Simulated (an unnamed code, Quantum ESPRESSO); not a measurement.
# PbSe (Pm-3m): converging a phonon run, part 2 of 3

Aim: how the phonons of PbSe (Pm-3m) move with one setting.

Quantum ESPRESSO 7.5; DFT LDA, scalar-relativistic, plane waves, PseudoDojo norm-conserving pseudopotentials.

So far. Step 5 (Zone-centre response): The acoustic modes at Γ come out as far as 2.7 cm⁻¹ from zero, where they should vanish, a small numerical error. The lowest optical mode is imaginary, 58i cm⁻¹, an instability at this level and on this k mesh. The relaxed cell has a = 3.669 Å (conventional setting).

In doubt: a PseudoDojo file used here is known to give poor structures and forces (in some of the runs), so the values of those runs are not to be relied on.

### Step 6. Modes with the sum rule

A rigid shift of the crystal must cost nothing, but grids and finite bases break this; the acoustic sum rule is imposed before the matrix is diagonalised again.

File dynmat.in:

```
&INPUT
  fildyn = 'g.dyn'
  asr    = 'simple'
  fileig = 'dynmat.eig'
/
```

Started as:

```
dynmat.x -in dynmat.in > dynmat.out
```

The log of the run:

```text
[banner, memory and clock lines left out]
Program DYNMAT v.7.5

     Reading Dynamical Matrix from file g.dyn
     ...Force constants read
     ...epsilon and Z* not read (not found on file)
     A direction for q was not specified:TO-LO splitting will be absent

     Polarizability (A^3 units)
     multiply by 1.000000 for Clausius-Mossotti correction
         0.000000    0.000000    0.000000
         0.000000    0.000000    0.000000
         0.000000    0.000000    0.000000

     IR activities are in (D/A)^2/amu units

# mode   [cm-1]    [THz]      IR
    1    -58.45   -1.7524    0.0000
    2    -58.45   -1.7524    0.0000
    3    -58.45   -1.7524    0.0000
    4     -0.00   -0.0000    0.0000
    5     -0.00   -0.0000    0.0000
    6      0.00    0.0000    0.0000
```

Read from the output:

```
highest optical zone-centre mode (no LO-TO term) : -58.45 cm⁻¹
lowest optical zone-centre mode                  : -58.45 cm⁻¹
```

Unit eigenvectors of the mass-weighted matrix after the sum rule; no LO-TO term. Modes at Γ, with each element's share of the kinetic energy (negative means imaginary):

| mode | frequency (cm⁻¹) | Pb % | Se % |
| --- | --- | --- | --- |
| 1 | -58.4 | 28 | 72 |
| 2 | -58.4 | 28 | 72 |
| 3 | -58.4 | 28 | 72 |
| 4 | 0.0 | 72 | 28 |
| 5 | 0.0 | 72 | 28 |
| 6 | 0.0 | 72 | 28 |

Displacements in mode 3 (-58.4 cm⁻¹), the largest set to 1:
```
Pb1  0.00  0.00 -0.38
Se2  0.00  0.00  1.00
```

The rule moves no optical mode by more than 0.2 cm⁻¹.

### Step 7. Zone-centre response, alpha_mix 0.1

Mixing decides how fast the response converges, and should not change where it ends.

It starts from a fresh copy of the ground state of step 4.

File ph.in:

```
phonons
&INPUTPH
  prefix       = 'x'
  outdir       = './tmp'
  fildyn       = 's.dyn'
  tr2_ph       = 1.0d-18
  alpha_mix(1) = 0.1
  nmix_ph      = 8
  niter_ph     = 60
/
0.000000000000 0.000000000000 0.000000000000
```

Started as:

```
OMP_NUM_THREADS=1 mpirun -n 4 ph.x -nk 4 -in ph.in > ph.out
```

The log of the run:

```text
[banners, grids, parts of the stress and lines that vanish by symmetry left out]
[banner, memory and clock lines left out]
Program PHONON v.7.5

[...]
Exchange-correlation= PW
                           (   1   4   0   0   0   0   0)
[...]
kinetic-energy cut-off    =      86.0000  Ry
     charge density cut-off    =     344.0000  Ry
     convergence threshold     =      1.0E-18
[...]
Exchange-correlation= PW
                           (   1   4   0   0   0   0   0)
[...]
q = (   0.0000000   0.0000000   0.0000000 )
     49 Sym.Ops. (with q -> -q+G )
     G cutoff =  418.9256  (  35825 G-vectors)     FFT grid: ( 45, 45, 45)
     number of k points=    35  Marzari-Vanderbilt smearing, width (Ry)=  0.0200
[...]
Mode symmetry, O_h (m-3m)  point group:
[...]
Representation #   1 modes #   1   2   3
[...]
End of self-consistent calculation
     Convergence has been achieved
     Representation #   2 modes #   4   5   6
[...]
End of self-consistent calculation
     Convergence has been achieved
[...]
q = (    0.000000000   0.000000000   0.000000000 )
[...]
freq (    1) =      -1.748753 [THz] =     -58.332134 [cm-1]
     freq (    2) =      -1.748753 [THz] =     -58.332134 [cm-1]
     freq (    3) =      -1.748753 [THz] =     -58.332134 [cm-1]
     freq (    4) =       0.073605 [THz] =       2.455208 [cm-1]
     freq (    5) =       0.073605 [THz] =       2.455208 [cm-1]
     freq (    6) =       0.073605 [THz] =       2.455208 [cm-1]
[...]
Mode symmetry, O_h (m-3m)  point group:
     freq (   1-   3) =        -58.3  [cm-1]   --> T_1u G_15  G_4- I
     freq (   4-   6) =          2.5  [cm-1]   --> T_1u G_15  G_4- I
```

The highest optical mode lies at -58.3 cm⁻¹; 25 response iterations.

### Step 8. Linear response at Γ, alpha_mix 0.3

It starts from a fresh copy of the ground state of step 4.

Changes to ph.in since step 7:

```diff
@@ -6,3 +6,3 @@
   tr2_ph       = 1.0d-18
-  alpha_mix(1) = 0.1
+  alpha_mix(1) = 0.3
   nmix_ph      = 8
```

The log of the run:

```text
[banners, grids, parts of the stress and lines that vanish by symmetry left out]
[banner, memory and clock lines left out]
Program PHONON v.7.5

[...]
Exchange-correlation= PW
                           (   1   4   0   0   0   0   0)
[...]
kinetic-energy cut-off    =      86.0000  Ry
     charge density cut-off    =     344.0000  Ry
     convergence threshold     =      1.0E-18
[...]
Exchange-correlation= PW
                           (   1   4   0   0   0   0   0)
[...]
q = (   0.0000000   0.0000000   0.0000000 )
     49 Sym.Ops. (with q -> -q+G )
     G cutoff =  418.9256  (  35825 G-vectors)     FFT grid: ( 45, 45, 45)
     number of k points=    35  Marzari-Vanderbilt smearing, width (Ry)=  0.0200
[...]
Mode symmetry, O_h (m-3m)  point group:
[...]
Representation #   1 modes #   1   2   3
[...]
End of self-consistent calculation
     Convergence has been achieved
     Representation #   2 modes #   4   5   6
[...]
End of self-consistent calculation
     Convergence has been achieved
[...]
q = (    0.000000000   0.000000000   0.000000000 )
[...]
freq (    1) =      -1.748035 [THz] =     -58.308170 [cm-1]
     freq (    2) =      -1.748035 [THz] =     -58.308170 [cm-1]
     freq (    3) =      -1.748035 [THz] =     -58.308170 [cm-1]
     freq (    4) =       0.079551 [THz] =       2.653521 [cm-1]
     freq (    5) =       0.079551 [THz] =       2.653521 [cm-1]
     freq (    6) =       0.079551 [THz] =       2.653521 [cm-1]
[...]
Mode symmetry, O_h (m-3m)  point group:
     freq (   1-   3) =        -58.3  [cm-1]   --> T_1u G_15  G_4- I
     freq (   4-   6) =          2.7  [cm-1]   --> T_1u G_15  G_4- I
```

The highest optical mode lies at -58.3 cm⁻¹, +0.0 from the run before; 20 response iterations.

### Step 9. Linear response at Γ, alpha_mix 0.5

It starts from a fresh copy of the ground state of step 4.

Changes to ph.in since step 8:

```diff
@@ -6,3 +6,3 @@
   tr2_ph       = 1.0d-18
-  alpha_mix(1) = 0.3
+  alpha_mix(1) = 0.5
   nmix_ph      = 8
```

The log of the run:

```text
[banners, grids, parts of the stress and lines that vanish by symmetry left out]
[banner, memory and clock lines left out]
Program PHONON v.7.5

[...]
Exchange-correlation= PW
                           (   1   4   0   0   0   0   0)
[...]
kinetic-energy cut-off    =      86.0000  Ry
     charge density cut-off    =     344.0000  Ry
     convergence threshold     =      1.0E-18
[...]
Exchange-correlation= PW
                           (   1   4   0   0   0   0   0)
[...]
q = (   0.0000000   0.0000000   0.0000000 )
     49 Sym.Ops. (with q -> -q+G )
     G cutoff =  418.9256  (  35825 G-vectors)     FFT grid: ( 45, 45, 45)
     number of k points=    35  Marzari-Vanderbilt smearing, width (Ry)=  0.0200
[...]
Mode symmetry, O_h (m-3m)  point group:
[...]
Representation #   1 modes #   1   2   3
[...]
End of self-consistent calculation
     Convergence has been achieved
     Representation #   2 modes #   4   5   6
[...]
End of self-consistent calculation
     Convergence has been achieved
[...]
q = (    0.000000000   0.000000000   0.000000000 )
[...]
freq (    1) =      -1.748518 [THz] =     -58.324294 [cm-1]
     freq (    2) =      -1.748518 [THz] =     -58.324294 [cm-1]
     freq (    3) =      -1.748518 [THz] =     -58.324294 [cm-1]
     freq (    4) =       0.078011 [THz] =       2.602169 [cm-1]
     freq (    5) =       0.078011 [THz] =       2.602169 [cm-1]
     freq (    6) =       0.078011 [THz] =       2.602169 [cm-1]
[...]
Mode symmetry, O_h (m-3m)  point group:
     freq (   1-   3) =        -58.3  [cm-1]   --> T_1u G_15  G_4- I
     freq (   4-   6) =          2.6  [cm-1]   --> T_1u G_15  G_4- I
```

The highest optical mode lies at -58.3 cm⁻¹, -0.0 from the run before; 18 response iterations.

### Step 10. Zone-centre response, alpha_mix 0.7

It starts from a fresh copy of the ground state of step 4.

Changes to ph.in since step 9:

```diff
@@ -6,3 +6,3 @@
   tr2_ph       = 1.0d-18
-  alpha_mix(1) = 0.5
+  alpha_mix(1) = 0.7
   nmix_ph      = 8
```

The log of the run:

```text
[banners, grids, parts of the stress and lines that vanish by symmetry left out]
[banner, memory and clock lines left out]
Program PHONON v.7.5

[...]
Exchange-correlation= PW
                           (   1   4   0   0   0   0   0)
[...]
kinetic-energy cut-off    =      86.0000  Ry
     charge density cut-off    =     344.0000  Ry
     convergence threshold     =      1.0E-18
[...]
Exchange-correlation= PW
                           (   1   4   0   0   0   0   0)
[...]
q = (   0.0000000   0.0000000   0.0000000 )
     49 Sym.Ops. (with q -> -q+G )
     G cutoff =  418.9256  (  35825 G-vectors)     FFT grid: ( 45, 45, 45)
     number of k points=    35  Marzari-Vanderbilt smearing, width (Ry)=  0.0200
[...]
Mode symmetry, O_h (m-3m)  point group:
[...]
Representation #   1 modes #   1   2   3
[...]
End of self-consistent calculation
     Convergence has been achieved
     Representation #   2 modes #   4   5   6
[...]
End of self-consistent calculation
     Convergence has been achieved
[...]
q = (    0.000000000   0.000000000   0.000000000 )
[...]
freq (    1) =      -1.747330 [THz] =     -58.284661 [cm-1]
     freq (    2) =      -1.747330 [THz] =     -58.284661 [cm-1]
     freq (    3) =      -1.747330 [THz] =     -58.284661 [cm-1]
     freq (    4) =       0.077887 [THz] =       2.598029 [cm-1]
     freq (    5) =       0.077887 [THz] =       2.598029 [cm-1]
     freq (    6) =       0.077887 [THz] =       2.598029 [cm-1]
[...]
Mode symmetry, O_h (m-3m)  point group:
     freq (   1-   3) =        -58.3  [cm-1]   --> T_1u G_15  G_4- I
     freq (   4-   6) =          2.6  [cm-1]   --> T_1u G_15  G_4- I
```

The highest optical mode lies at -58.3 cm⁻¹, +0.0 from the run before; 17 response iterations.

### Step 11. Linear response at Γ, alpha_mix 0.9

It starts from a fresh copy of the ground state of step 4.

Changes to ph.in since step 10:

```diff
@@ -6,3 +6,3 @@
   tr2_ph       = 1.0d-18
-  alpha_mix(1) = 0.7
+  alpha_mix(1) = 0.9
   nmix_ph      = 8
```

The log of the run:

```text
[banners, grids, parts of the stress and lines that vanish by symmetry left out]
[banner, memory and clock lines left out]
Program PHONON v.7.5

[...]
Exchange-correlation= PW
                           (   1   4   0   0   0   0   0)
[...]
kinetic-energy cut-off    =      86.0000  Ry
     charge density cut-off    =     344.0000  Ry
     convergence threshold     =      1.0E-18
[...]
Exchange-correlation= PW
                           (   1   4   0   0   0   0   0)
[...]
q = (   0.0000000   0.0000000   0.0000000 )
     49 Sym.Ops. (with q -> -q+G )
     G cutoff =  418.9256  (  35825 G-vectors)     FFT grid: ( 45, 45, 45)
     number of k points=    35  Marzari-Vanderbilt smearing, width (Ry)=  0.0200
[...]
Mode symmetry, O_h (m-3m)  point group:
[...]
Representation #   1 modes #   1   2   3
[...]
End of self-consistent calculation
     Convergence has been achieved
     Representation #   2 modes #   4   5   6
[...]
End of self-consistent calculation
     Convergence has been achieved
[...]
q = (    0.000000000   0.000000000   0.000000000 )
[...]
freq (    1) =      -1.748344 [THz] =     -58.318489 [cm-1]
     freq (    2) =      -1.748344 [THz] =     -58.318489 [cm-1]
     freq (    3) =      -1.748344 [THz] =     -58.318489 [cm-1]
     freq (    4) =       0.066030 [THz] =       2.202511 [cm-1]
     freq (    5) =       0.066030 [THz] =       2.202511 [cm-1]
     freq (    6) =       0.066030 [THz] =       2.202511 [cm-1]
[...]
Mode symmetry, O_h (m-3m)  point group:
     freq (   1-   3) =        -58.3  [cm-1]   --> T_1u G_15  G_4- I
     freq (   4-   6) =          2.2  [cm-1]   --> T_1u G_15  G_4- I
```

The highest optical mode lies at -58.3 cm⁻¹, -0.0 from the run before; 16 response iterations.

### Step 12. The series together: alpha_mix

No sum rule. Series, by row:

| alpha_mix | mode 1 (cm⁻¹) | mode 2 (cm⁻¹) | mode 3 (cm⁻¹) | mode 4 (cm⁻¹) | mode 5 (cm⁻¹) | mode 6 (cm⁻¹) | pressure (GPa) |
| --- | --- | --- | --- | --- | --- | --- | --- |
| 0.1 | -58.33 | -58.33 | -58.33 | 2.46 | 2.46 | 2.46 | 0 |
| 0.3 | -58.31 | -58.31 | -58.31 | 2.65 | 2.65 | 2.65 | 0 |
| 0.5 | -58.32 | -58.32 | -58.32 | 2.6 | 2.6 | 2.6 | 0 |
| 0.7 | -58.28 | -58.28 | -58.28 | 2.6 | 2.6 | 2.6 | 0 |
| 0.9 | -58.32 | -58.32 | -58.32 | 2.2 | 2.2 | 2.2 | 0 |

### Step 13. Self-consistent run for the response, smearing gaussian

The smearing functions differ in how their error grows with the width.

File scf.in:

```
&CONTROL
  calculation = 'scf'
  prefix      = 'x'
  outdir      = './tmp'
  pseudo_dir  = './pseudo'
  tprnfor     = .true.
  tstress     = .true.
/
&SYSTEM
  ibrav       = 1
  celldm(1)   = 6.93376448
  nat         = 2
  ntyp        = 2
  ecutwfc     = 86.0
  occupations = 'smearing'
  smearing    = 'gaussian'
  degauss     = 0.02
/
&ELECTRONS
  conv_thr         = 1.0d-12
  mixing_beta      = 0.7
  electron_maxstep = 100
/
ATOMIC_SPECIES
 Pb    207.2000  Pb.upf
 Se     78.9710  Se.upf
ATOMIC_POSITIONS crystal
 Pb     0.000000000   0.000000000   0.000000000
 Se     0.500000000   0.500000000   0.500000000
K_POINTS automatic
 8 8 8 0 0 0
```

Started as:

```
OMP_NUM_THREADS=1 mpirun -n 4 pw.x -nk 4 -in scf.in > scf.out
```

The log of the run:

```text
[banners, grids, parts of the stress and lines that vanish by symmetry left out]
[banner, memory and clock lines left out]
Program PWSCF v.7.5

[...]
kinetic-energy cutoff     =      86.0000  Ry
     charge density cutoff     =     344.0000  Ry
     scf convergence threshold =      1.0E-12
[...]
Exchange-correlation= SLA  PW   NOGX NOGC
                           (   1   4   0   0   0   0   0)
[...]
48 Sym. Ops., with inversion, found
[...]
number of k points=    35  Gaussian smearing, width (Ry)=  0.0200
[...]
End of self-consistent calculation
[...]
the Fermi energy is    11.2081 ev
!    total energy              =    -382.93405649 Ry
[...]
convergence has been achieved in  12 iterations
[...]
atom    1 type  1   force =     0.00000000    0.00000000    0.00000000
     atom    2 type  2   force =     0.00000000    0.00000000    0.00000000
     Total force =     0.000000     Total SCF correction =     0.000000
[...]
total   stress  (Ry/bohr**3)                   (kbar)     P=        0.01
[...]
XML data file, charge density, pseudopotentials, collected wavefunctions
```

### Step 14. Zone-centre response, smearing gaussian

It starts from a fresh copy of the ground state of step 13.

Changes to ph.in since step 11:

```diff
@@ -6,5 +6,4 @@
   tr2_ph       = 1.0d-18
-  alpha_mix(1) = 0.9
+  alpha_mix(1) = 0.4
   nmix_ph      = 8
-  niter_ph     = 60
 /
```

Started as:

```
OMP_NUM_THREADS=1 mpirun -n 4 ph.x -nk 4 -in ph.in > ph.out
```

The log of the run:

```text
[banners, grids, parts of the stress and lines that vanish by symmetry left out]
[banner, memory and clock lines left out]
Program PHONON v.7.5

[...]
Exchange-correlation= PW
                           (   1   4   0   0   0   0   0)
[...]
kinetic-energy cut-off    =      86.0000  Ry
     charge density cut-off    =     344.0000  Ry
     convergence threshold     =      1.0E-18
[...]
Exchange-correlation= PW
                           (   1   4   0   0   0   0   0)
[...]
q = (   0.0000000   0.0000000   0.0000000 )
     49 Sym.Ops. (with q -> -q+G )
     G cutoff =  418.9256  (  35825 G-vectors)     FFT grid: ( 45, 45, 45)
     number of k points=    35  Gaussian smearing, width (Ry)=  0.0200
[...]
Mode symmetry, O_h (m-3m)  point group:
[...]
Representation #   1 modes #   1   2   3
[...]
End of self-consistent calculation
     Convergence has been achieved
     Representation #   2 modes #   4   5   6
[...]
End of self-consistent calculation
     Convergence has been achieved
[...]
q = (    0.000000000   0.000000000   0.000000000 )
[...]
freq (    1) =      -1.388834 [THz] =     -46.326518 [cm-1]
     freq (    2) =      -1.388834 [THz] =     -46.326518 [cm-1]
     freq (    3) =      -1.388834 [THz] =     -46.326518 [cm-1]
     freq (    4) =       0.071090 [THz] =       2.371298 [cm-1]
     freq (    5) =       0.071090 [THz] =       2.371298 [cm-1]
     freq (    6) =       0.071090 [THz] =       2.371298 [cm-1]
[...]
Mode symmetry, O_h (m-3m)  point group:
     freq (   1-   3) =        -46.3  [cm-1]   --> T_1u G_15  G_4- I
     freq (   4-   6) =          2.4  [cm-1]   --> T_1u G_15  G_4- I
```

The highest optical mode lies at -46.3 cm⁻¹.

### Step 15. Self-consistent run for the response, smearing mp

Changes to scf.in since step 13:

```diff
@@ -15,3 +15,3 @@
   occupations = 'smearing'
-  smearing    = 'gaussian'
+  smearing    = 'mp'
   degauss     = 0.02
```

Started as:

```
OMP_NUM_THREADS=1 mpirun -n 4 pw.x -nk 4 -in scf.in > scf.out
```

The log of the run:

```text
[banners, grids, parts of the stress and lines that vanish by symmetry left out]
[banner, memory and clock lines left out]
Program PWSCF v.7.5

[...]
kinetic-energy cutoff     =      86.0000  Ry
     charge density cutoff     =     344.0000  Ry
     scf convergence threshold =      1.0E-12
[...]
Exchange-correlation= SLA  PW   NOGX NOGC
                           (   1   4   0   0   0   0   0)
[...]
48 Sym. Ops., with inversion, found
[...]
number of k points=    35  Methfessel-Paxton smearing, width (Ry)=  0.0200
[...]
End of self-consistent calculation
[...]
the Fermi energy is    11.1516 ev
!    total energy              =    -382.93294044 Ry
[...]
convergence has been achieved in  11 iterations
[...]
atom    1 type  1   force =     0.00000000    0.00000000    0.00000000
     atom    2 type  2   force =     0.00000000    0.00000000    0.00000000
     Total force =     0.000000     Total SCF correction =     0.000000
[...]
total   stress  (Ry/bohr**3)                   (kbar)     P=       -0.19
[...]
XML data file, charge density, pseudopotentials, collected wavefunctions
```

### Step 16. Zone-centre response, smearing mp

It starts from a fresh copy of the ground state of step 15.

ph.in is that of step 14.

Started as:

```
OMP_NUM_THREADS=1 mpirun -n 4 ph.x -nk 4 -in ph.in > ph.out
```

The log of the run:

```text
[banners, grids, parts of the stress and lines that vanish by symmetry left out]
[banner, memory and clock lines left out]
Program PHONON v.7.5

[...]
Exchange-correlation= PW
                           (   1   4   0   0   0   0   0)
[...]
kinetic-energy cut-off    =      86.0000  Ry
     charge density cut-off    =     344.0000  Ry
     convergence threshold     =      1.0E-18
[...]
Exchange-correlation= PW
                           (   1   4   0   0   0   0   0)
[...]
q = (   0.0000000   0.0000000   0.0000000 )
     49 Sym.Ops. (with q -> -q+G )
     G cutoff =  418.9256  (  35825 G-vectors)     FFT grid: ( 45, 45, 45)
     number of k points=    35  Methfessel-Paxton smearing, width (Ry)=  0.0200
[...]
Mode symmetry, O_h (m-3m)  point group:
[...]
Representation #   1 modes #   1   2   3
[...]
End of self-consistent calculation
     Convergence has been achieved
     Representation #   2 modes #   4   5   6
[...]
End of self-consistent calculation
     Convergence has been achieved
[...]
q = (    0.000000000   0.000000000   0.000000000 )
[...]
freq (    1) =      -1.740249 [THz] =     -58.048466 [cm-1]
     freq (    2) =      -1.740249 [THz] =     -58.048466 [cm-1]
     freq (    3) =      -1.740249 [THz] =     -58.048466 [cm-1]
     freq (    4) =       0.075071 [THz] =       2.504097 [cm-1]
     freq (    5) =       0.075071 [THz] =       2.504097 [cm-1]
     freq (    6) =       0.075071 [THz] =       2.504097 [cm-1]
[...]
Mode symmetry, O_h (m-3m)  point group:
     freq (   1-   3) =        -58.0  [cm-1]   --> T_1u G_15  G_4- I
     freq (   4-   6) =          2.5  [cm-1]   --> T_1u G_15  G_4- I
```

The highest optical mode lies at -58.0 cm⁻¹, -11.7 from the run before.

(Part 2 of 3 ends here.)

[Host names and launcher messages were left out of these logs when they were recorded.]

[Logs are printed without paths, hosts, clocks, repeated set-up lines and the standing remarks that a program may print on its own settings, such as how far it seeks lower states.]

[Hosts, paths, dates, database ids (printed as entryN), source tags and the programs' standing remarks are cut or masked in the printed files.]
